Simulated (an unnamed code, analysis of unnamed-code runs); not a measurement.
# The vacancy V_S (site 2) in SrAl2S4 (Cccm) at charge 0

How does the lattice of SrAl2S4 (Cccm) respond to V_S (site 2) at charge 0, and which states lie at the filling edge? The model is a cell of 56 host atoms with 1 S taken out.

Program: the unnamed code. Level of theory: plane-wave PAW DFT, PBEsol; relaxation and single points of a defect supercell. Results are calculated unless marked as measured.

## 1. The structure

The cell holds 55 atoms: 8 Sr, 16 Al and 31 S. Its edges and angles: a = 14.695 Å, b = 11.978 Å, c = 11.937 Å, α = 75.8°, β = 52.2°, γ = 52.0°. It derives from SrAl2S4 (space group Cccm). Nearest the centre at fractional (0.417, 0.417, 0.833): Al12 at 2.27 Å, Al14 at 2.27 Å, Sr6 at 3.11 Å, Sr8 at 3.11 Å, S48 at 3.44 Å, S52 at 3.45 Å, S49 at 3.45 Å, S30 at 3.75 Å.

The host's dielectric constants go in as inputs: (5.15, 4.65, 4.64) for the electrons alone, (9.32, 8.46, 7.92) with the ions, from a response run on this crystal (DFPT, PBEsol) at that run's own cell.

The cell's shortest repeat is 11.8 Å.

## 2. Relaxation, PBEsol

Each atom starts 0.08 Å or so off its site in a random direction: a symmetric start keeps its symmetry, and would miss off-centre moves and Jahn–Teller distortions. Forces are taken at the zone centre alone.

q0.relax_smeared/input.yaml reads:

```yaml
crystal:
  lattice:
    - [0.0, 10.36681709, 10.41477452]
    - [5.91708563, 0.0, 10.41477452]
    - [5.91708563, 10.36681709, 0.0]
  atoms:
    - { symbol: Sr, position: [0.375, 0.875, 0.125] }
    - { symbol: Sr, position: [0.375, 0.875, 0.625] }
    - { symbol: Sr, position: [0.875, 0.375, 0.125] }
    - { symbol: Sr, position: [0.875, 0.375, 0.625] }
    - { symbol: Sr, position: [0.125, 0.625, 0.375] }
    - { symbol: Sr, position: [0.125, 0.625, 0.875] }
    - { symbol: Sr, position: [0.625, 0.125, 0.375] }
    - { symbol: Sr, position: [0.625, 0.125, 0.875] }
    - { symbol: Al, position: [0.11860939, 0.88139061, 0.11981368] }
    - { symbol: Al, position: [0.11860939, 0.88139061, 0.61981368] }
    - { symbol: Al, position: [0.61860939, 0.38139061, 0.11981368] }
    - { symbol: Al, position: [0.61860939, 0.38139061, 0.61981368] }
    - { symbol: Al, position: [0.38139061, 0.61860939, 0.38018632] }
    - { symbol: Al, position: [0.38139061, 0.61860939, 0.88018632] }
    - { symbol: Al, position: [0.88139061, 0.11860939, 0.38018632] }
    - { symbol: Al, position: [0.88139061, 0.11860939, 0.88018632] }
    - { symbol: Al, position: [0.36981368, 0.13018632, 0.36860939] }
    - { symbol: Al, position: [0.36981368, 0.13018632, 0.86860939] }
    - { symbol: Al, position: [0.86981368, 0.63018632, 0.36860939] }
    - { symbol: Al, position: [0.86981368, 0.63018632, 0.86860939] }
    - { symbol: Al, position: [0.13018632, 0.36981368, 0.13139061] }
    - { symbol: Al, position: [0.13018632, 0.36981368, 0.63139061] }
    - { symbol: Al, position: [0.63018632, 0.86981368, 0.13139061] }
    - { symbol: Al, position: [0.63018632, 0.86981368, 0.63139061] }
    - { symbol: S, position: [0.32363615, 0.67636385, 0.09106717] }
    - { symbol: S, position: [0.32363615, 0.67636385, 0.59106717] }
    - { symbol: S, position: [0.82363615, 0.17636385, 0.09106717] }
    - { symbol: S, position: [0.82363615, 0.17636385, 0.59106717] }
    - { symbol: S, position: [0.17636385, 0.82363615, 0.40893283] }
    - { symbol: S, position: [0.17636385, 0.82363615, 0.90893283] }
    - { symbol: S, position: [0.67636385, 0.32363615, 0.40893283] }
    - { symbol: S, position: [0.67636385, 0.32363615, 0.90893283] }
    - { symbol: S, position: [0.34106717, 0.15893283, 0.07363615] }
    - { symbol: S, position: [0.34106717, 0.15893283, 0.57363615] }
    - { symbol: S, position: [0.84106717, 0.65893283, 0.07363615] }
    - { symbol: S, position: [0.84106717, 0.65893283, 0.57363615] }
    - { symbol: S, position: [0.15893283, 0.34106717, 0.42636385] }
    - { symbol: S, position: [0.15893283, 0.34106717, 0.92636385] }
    - { symbol: S, position: [0.65893283, 0.84106717, 0.42636385] }
    - { symbol: S, position: [0.65893283, 0.84106717, 0.92636385] }
    - { symbol: S, position: [0.41743096, 0.91743096, 0.33256904] }
    - { symbol: S, position: [0.41743096, 0.91743096, 0.83256904] }
    - { symbol: S, position: [0.91743096, 0.41743096, 0.33256904] }
    - { symbol: S, position: [0.91743096, 0.41743096, 0.83256904] }
    - { symbol: S, position: [0.08256904, 0.08256904, 0.16743096] }
    - { symbol: S, position: [0.08256904, 0.08256904, 0.66743096] }
    - { symbol: S, position: [0.58256904, 0.58256904, 0.16743096] }
    - { symbol: S, position: [0.58256904, 0.58256904, 0.66743096] }
    - { symbol: S, position: [0.08256904, 0.58256904, 0.16743096] }
    - { symbol: S, position: [0.08256904, 0.58256904, 0.66743096] }
    - { symbol: S, position: [0.58256904, 0.08256904, 0.16743096] }
    - { symbol: S, position: [0.58256904, 0.08256904, 0.66743096] }
    - { symbol: S, position: [0.41743096, 0.41743096, 0.33256904] }
    - { symbol: S, position: [0.41743096, 0.41743096, 0.83256904] }
    - { symbol: S, position: [0.91743096, 0.91743096, 0.33256904] }
    - { symbol: S, position: [0.91743096, 0.91743096, 0.83256904] }
  supercell: [1, 1, 1]
  defects: [{ vacancy: 53 }]
basis:
  ecutwfc: 420
  xc_grid: 2
hamiltonian:
  xc: pbesol
kpoints:
  mp_grid: { grid: [1, 1, 1] }
scf:
  occupations: { method: fermi_dirac, width: 0.01 }
  max_iter: 60
output:
  forces: true
  charged_corrections: { epsilon: [5.15, 4.65, 4.64], static_epsilon: [9.32, 8.46, 7.92] }
relax:
  f_tol: 0.01
  max_steps: 80
  random_displacement: { amplitude: 0.08, seed: 8 }
checkpoint:
  write: "../q0.relax_smeared.run"
  compress: false
  write_wavefunctions: true
  write_every: 100000
```

Command:

```bash
> dft run input.yaml --threads 4 --pin off --max-ram 7536MiB --backend cpu --events-out ev --progress --plain --runs-dir out
```

Numbers of over 12 decimals in the logs are rounded to 6 here.

The program printed:

```text
[... repeated set-up lines and file paths are left out, and long positions are rounded to six places ...]
Engine: dft, x86_64-unknown-linux-gnu
Pseudopotentials: kind: paw
Pseudopotential: Sr, paw, valence charge 10, recommended cutoff 420 eV (normal), Sr.paw
Pseudopotential: Al, paw, valence charge 3, recommended cutoff 420 eV (normal), Al.paw
Pseudopotential: S, paw, valence charge 6, recommended cutoff 420 eV (normal), S.paw
Functional definition: PBEsol
  exchange = pbesol_x
  correlation = pbesol_c
Crystal: 55 atoms, lattice volume = 1277.713 Å³
Basis set: ecut = 420 eV, 24919 PW (Γ), exchange–correlation on 200×162×160 points (8 copies of the dense FFT grid, shifted against one another)
Bands: 212, of which v1, the nominal top of the filled ones, is band 157 counted from 1 (156 counted from 0)
Symmetry: 1 space group operations
k-points: 1
Non-local potential: Sr, projectors of the file, l = 0: 3, l = 1: 2, l = 2: 2
Non-local potential: Al, projectors of the file, l = 0: 2, l = 1: 2, l = 2: 1
Non-local potential: S, projectors of the file, l = 0: 2, l = 1: 2, l = 2: 2
PAW form: soft (Blöchl's): semilocal exchange-correlation on the pseudo side does not see the compensation charge
PAW frozen core: Sr, regenerated for the run's functional, and the local potential with it (the file was generated under x = pbe(κ = 0.804, μ = 0.219515), c = pbe(β = 0.066725))
PAW frozen core: Al, regenerated for the run's functional, and the local potential with it (the file was generated under x = pbe(κ = 0.804, μ = 0.219515), c = pbe(β = 0.066725))
PAW frozen core: S, regenerated for the run's functional, and the local potential with it (the file was generated under x = pbe(κ = 0.804, μ = 0.219515), c = pbe(β = 0.066725))
PAW one-centre angular grid: Sr, 110 points (default); XC on 64 Gauss nodes
PAW one-centre angular grid: Al, 110 points (default); XC on 64 Gauss nodes
PAW one-centre angular grid: S, 110 points (default); XC on 64 Gauss nodes
Initial density: superposition of atomic densities (neutral atoms: chi_scale 0, normalization atom), corrected by the library's trained network
Initial wavefunctions: pseudopotential atomic-orbital guess
Functional: x = pbesol(κ = 0.804, μ = 0.123457), c = pbesol(β = 0.046)
SCF iter   1: F=—  HF=-63839.290291 eV  |F-HF|=—  |Δ(HF+E_count)|=         —  Δρ=3.74e-3  dr2=3.52e-1  ethr=1.77e-3  ⟨swp⟩=9.0  Hψ=1115  notcnv=0  defer=36
preconditioner: auto → Resta (q_TF=auto, 2.159 Å⁻¹)  ε∞=3.5  [insulator: Δε(μ)=2.001 eV  Ē_g=11.300 eV  σ=0.010 eV  W_gap=1.00  n_scr=192 (ndim 8)  ℏωp=17.9 eV  f_vac=0.037  D(μ)=0.00/eV (n_scr^D=0)  ε∞_Penn≈3.5]
SCF iter   2: F=—  HF=-63839.201947 eV  |F-HF|=—  |Δ(HF+E_count)|=   8.83e-2  Δρ=1.52e-3  dr2=5.57e-2  ethr=1.12e-4  ⟨swp⟩=3.0  Hψ=324  notcnv=0  defer=51
SCF iter   3: F=—  HF=-63839.193079 eV  |F-HF|=—  |Δ(HF+E_count)|=   8.87e-3  Δρ=4.59e-4  dr2=4.30e-3  ethr=1.77e-5  ⟨swp⟩=4.0  Hψ=253  notcnv=0  defer=51
SCF iter   4: F=—  HF=-63839.193280 eV  |F-HF|=—  |Δ(HF+E_count)|=   2.01e-4  Δρ=1.10e-4  dr2=2.69e-4  ethr=1.37e-6  ⟨swp⟩=3.0  Hψ=314  notcnv=0  defer=51
SCF iter   5: F=—  HF=-63839.194507 eV  |F-HF|=—  |Δ(HF+E_count)|=   1.23e-3  Δρ=3.38e-5  dr2=3.24e-5  ethr=8.57e-8  ⟨swp⟩=2.0  Hψ=298  notcnv=0  defer=51
SCF iter   6: F=—  HF=-63839.194518 eV  |F-HF|=—  |Δ(HF+E_count)|=   1.11e-5  Δρ=1.18e-5  dr2=4.63e-6  ethr=1.03e-8  ⟨swp⟩=2.0  Hψ=310  notcnv=0  defer=51
SCF iter   7: F=-63839.194520 eV  HF=-63839.194520 eV  |F-HF|=2.01e-8  |Δ(HF+E_count)|=   1.73e-6  Δρ=4.14e-6  dr2=5.78e-7  ethr=7.96e-10  ⟨swp⟩=5.0  Hψ=679  notcnv=0
SCF 1 converged in 7 iterations: F = -63839.194520 eV  dr2 = 5.78e-7
  greatest PAW one-centre occupation: 0.986 electrons in one spin orbital (limit 2), on the Sr atom at site 5 (counted from 0), in its partial waves of l = 0
relax step   1: F+E_penalty+E_count = -63839.19451978 eV  Δ(F+E_penalty+E_count) = +0.000e0 eV  max|allowed force component| = 1.874e0 eV/Å  Δτ_max = 0.0000 Å  (7 SCF iters, dr2 threshold 2.50e-6 eV, accepted)
[... the SCF cycles and remarks between the steps are left out from here to the last step ...]
relax step   2: F+E_penalty+E_count = -63840.84758857 eV  Δ(F+E_penalty+E_count) = -1.653e0 eV  max|allowed force component| = 9.795e-1 eV/Å  Δτ_max = 0.1927 Å  (5 SCF iters, dr2 threshold 1.00e-4 eV, accepted)
relax step   3: F+E_penalty+E_count = -63841.11713478 eV  Δ(F+E_penalty+E_count) = -2.695e-1 eV  max|allowed force component| = 3.406e-1 eV/Å  Δτ_max = 0.1156 Å  (5 SCF iters, dr2 threshold 6.00e-5 eV, accepted)
relax step   4: F+E_penalty+E_count = -63841.14916414 eV  Δ(F+E_penalty+E_count) = -3.203e-2 eV  max|allowed force component| = 3.417e-1 eV/Å  Δτ_max = 0.0937 Å  (5 SCF iters, dr2 threshold 1.40e-5 eV, accepted)
relax step   5: F+E_penalty+E_count = -63841.17838576 eV  Δ(F+E_penalty+E_count) = -2.922e-2 eV  max|allowed force component| = 2.090e-2 eV/Å  Δτ_max = 0.0528 Å  (5 SCF iters, dr2 threshold 1.41e-5 eV, accepted)
relax step   6: F+E_penalty+E_count = -63841.17838663 eV  Δ(F+E_penalty+E_count) = -8.695e-7 eV  max|allowed force component| = 2.090e-2 eV/Å  Δτ_max = 0.0000 Å  (4 SCF iters, accepted)
SCF iter   1: F=—  HF=-63841.177970 eV  |F-HF|=—  |Δ(HF+E_count)|=         —  Δρ=2.02e-4  dr2=7.51e-4  ethr=1.65e-6  ⟨swp⟩=6.0  Hψ=685  notcnv=0  defer=51
SCF iter   2: F=—  HF=-63841.177786 eV  |F-HF|=—  |Δ(HF+E_count)|=   1.83e-4  Δρ=1.01e-4  dr2=1.35e-4  ethr=2.39e-7  ⟨swp⟩=3.0  Hψ=412  notcnv=0  defer=51
SCF iter   3: F=—  HF=-63841.177740 eV  |F-HF|=—  |Δ(HF+E_count)|=   4.62e-5  Δρ=2.26e-5  dr2=6.72e-6  ethr=4.28e-8  ⟨swp⟩=2.0  Hψ=310  notcnv=0  defer=51
SCF iter   4: F=—  HF=-63841.178873 eV  |F-HF|=—  |Δ(HF+E_count)|=   1.13e-3  Δρ=4.25e-6  dr2=3.98e-7  ethr=2.14e-9  ⟨swp⟩=2.0  Hψ=236  notcnv=0  defer=51
SCF iter   5: F=-63841.178873 eV  HF=-63841.178873 eV  |F-HF|=4.91e-8  |Δ(HF+E_count)|=   1.68e-7  Δρ=1.68e-6  dr2=5.02e-8  ethr=3.18e-11  ⟨swp⟩=5.0  Hψ=737  notcnv=0
SCF 7 converged in 5 iterations: F = -63841.178873 eV  dr2 = 5.02e-8
relax step   7: F+E_penalty+E_count = -63841.17887348 eV  Δ(F+E_penalty+E_count) = -4.869e-4 eV  max|allowed force component| = 5.303e-3 eV/Å  Δτ_max = 0.0051 Å  (5 SCF iters, accepted)
NSCF: frozen V_eff on 1 k-points
the band table was solved once a step of the walk had ended and its energy, with any forces and stress, was formed, with the checks that follow a solve (1039 applications of the Hamiltonian). They found nothing against the state; [...]
SCF converged after 5 iterations
Free energy (F): -63841.178873 eV
Harris-Foulkes:  -63841.178873 eV  (|F-HF|=4.91e-8)
Internal energy: -63841.178873 eV  (E = F + TS)
E sigma→0 (E₀):  -63841.178873 eV
Fermi energy:    6.582117 eV
--- Per-component energies (eV) ---
  E_band       = -1020.852922
  E_kinetic    = 5670.283754
  E_local      = -10426.634025  (includes V_loc(G=0)·N_el)
  E_nonlocal   = 2673.267325
  E_hartree    = 3050.059295
  E_xc         = -5001.808615
  E_vxc        = -4491.025583  (∫ρ·V_xc dr)
  E_paw        = -46542.824692  (= ΣΔE_a)
  E_vpaw       = -546.862793  (= ΣTr[D̂ρ^β])
  E_aug_tail   = -0.000000  (compensation charges beyond the density's cutoff)
  E_ewald      = -13266.823346
  E_core_change = 3.301432  (= ΣΔE_core)
  E_smearing   = -0.000000  (= −TS)
  E_closure    = -0.000000  (closes the sum)
  Σ components = -63841.178873   (vs F -63841.178873, Δ=0.00e0)
--- Forces (eV/Å), atoms counted from 1 ---
  atom   1  Sr     0.00174234    -0.00060356     0.00204886
  atom   2  Sr    -0.00011270     0.00049356    -0.00205547
  [... 3 atoms left out ...]
  atom   6  Sr     0.00262037    -0.00130985    -0.00130497
  [... 1 atom left out ...]
  atom   8  Sr    -0.00043674    -0.00044431    -0.00100167
  [... 3 atoms left out ...]
  atom  12  Al     0.00239721    -0.00099308    -0.00171436
  [... 1 atom left out ...]
  atom  14  Al    -0.00010849     0.00276628    -0.00035283
  [... 3 atoms left out ...]
  atom  18  Al     0.00067651     0.00074883    -0.00276901
  [... 9 atoms left out ...]
  atom  28  S      0.00021882    -0.00103120     0.00141624
  [... 1 atom left out ...]
  atom  30  S      0.00146720    -0.00008442    -0.00079689
  [... 17 atoms left out ...]
  atom  48  S     -0.00003268    -0.00131463     0.00530321
  atom  49  S      0.00079442    -0.00110879     0.00125684
  [... 2 atoms left out ...]
  atom  52  S      0.00048138     0.00050979     0.00014624
  [... 3 atoms left out ...]
  max |Σ_I F_I| component: 5.20e-5 eV/Å
--- Band table (eV) ---
  k-point 0: bands = ["-29.3315", "-29.3310", "-29.2648", "-29.2644", [... 204 left out ...] "10.4552", "10.4655", "10.4990", "10.5030"]
--- Relaxed structure (7 steps of the walk, 7 accepted, 0 SCFs on fresh bases) ---
  F+E_penalty+E_count = -63841.17887348 eV   max|allowed force component| = 5.303e-3 eV/Å
  atoms:
    - { symbol: Sr, position: [0.375986, 0.872540, 0.123306] }
    - { symbol: Sr, position: [0.378257, 0.870967, 0.625617] }
    [... 3 atoms left out ...]
    - { symbol: Sr, position: [0.118700, 0.631151, 0.878006] }
    [... 1 atom left out ...]
    - { symbol: Sr, position: [0.633237, 0.116571, 0.871740] }
    [... 3 atoms left out ...]
    - { symbol: Al, position: [0.602231, 0.391221, 0.637290] }
    [... 1 atom left out ...]
    - { symbol: Al, position: [0.393271, 0.600133, 0.868821] }
    [... 3 atoms left out ...]
    - { symbol: Al, position: [0.371993, 0.130633, 0.867411] }
    [... 9 atoms left out ...]
    - { symbol: S, position: [0.816032, 0.180761, 0.597014] }
    [... 1 atom left out ...]
    - { symbol: S, position: [0.182872, 0.814006, 0.905707] }
    [... 17 atoms left out ...]
    - { symbol: S, position: [0.588951, 0.586880, 0.661894] }
    - { symbol: S, position: [0.086175, 0.582325, 0.164163] }
    [... 2 atoms left out ...]
    - { symbol: S, position: [0.584389, 0.084111, 0.666912] }
    [... 3 atoms left out ...]
```

Run time: 25 s. Hardware: 4 threads of Intel Xeon Platinum 8375C at 2.90GHz (Ice Lake), shared host; peak memory 1.4 GiB; 89 s of CPU time.

Relaxation path:

```
step  energy less that of the first step (eV)  largest force component (eV/Å)
   1                                   0.0000                          1.8745
   2                                  -1.6531                          0.9795
   3                                  -1.9226                          0.3406
   4                                  -1.9546                          0.3417
   5                                  -1.9839                          0.0209
   6                                  -1.9839                          0.0209
   7                                  -1.9844                          0.0053
```

The atoms that moved most (Å, from the sites as typed, ahead of the random displacement, the mean shift of all atoms taken out):

```
atom      dx      dy      dz  length
Al14  -0.170  -0.003  -0.066   0.182
Al12   0.168   0.003  -0.066   0.181
 S48   0.000   0.000   0.114   0.114
 S25  -0.079  -0.024  -0.033   0.089
 S31   0.078   0.024  -0.033   0.088
 S30  -0.069   0.026  -0.030   0.080
 S28   0.068  -0.025  -0.031   0.079
 Sr8  -0.062   0.043   0.000   0.076
```

The largest force component ends at 0.0053 eV/Å, within the tolerance of 0.01 eV/Å. The energy fell by 1.98 eV, counted from the randomly displaced start.

The atoms nearest to the centre after the run:

```
atom  distance (Å)
Al14         2.103
Al12         2.111
 Sr6         3.167
 Sr8         3.189
 S49         3.411
 S52         3.423
 S48         3.551
 S30         3.657
 S28         3.675
```

(Part 1 of 2 ends here.)

[Logs are printed without paths, hosts, clocks, repeated set-up lines and the standing remarks that a program may print on its own settings, such as how far it seeks lower states.]

[Hosts, paths, dates, database ids (printed as entryN), source tags and the programs' standing remarks are cut or masked in the printed files.]

[A defect's name tells the site on which it was built; relaxed atoms can leave that site.]

[For some hosts the program warned that the k-mesh of the response run may be too coarse for force constants and the static dielectric constant; such warnings are not shown here.]
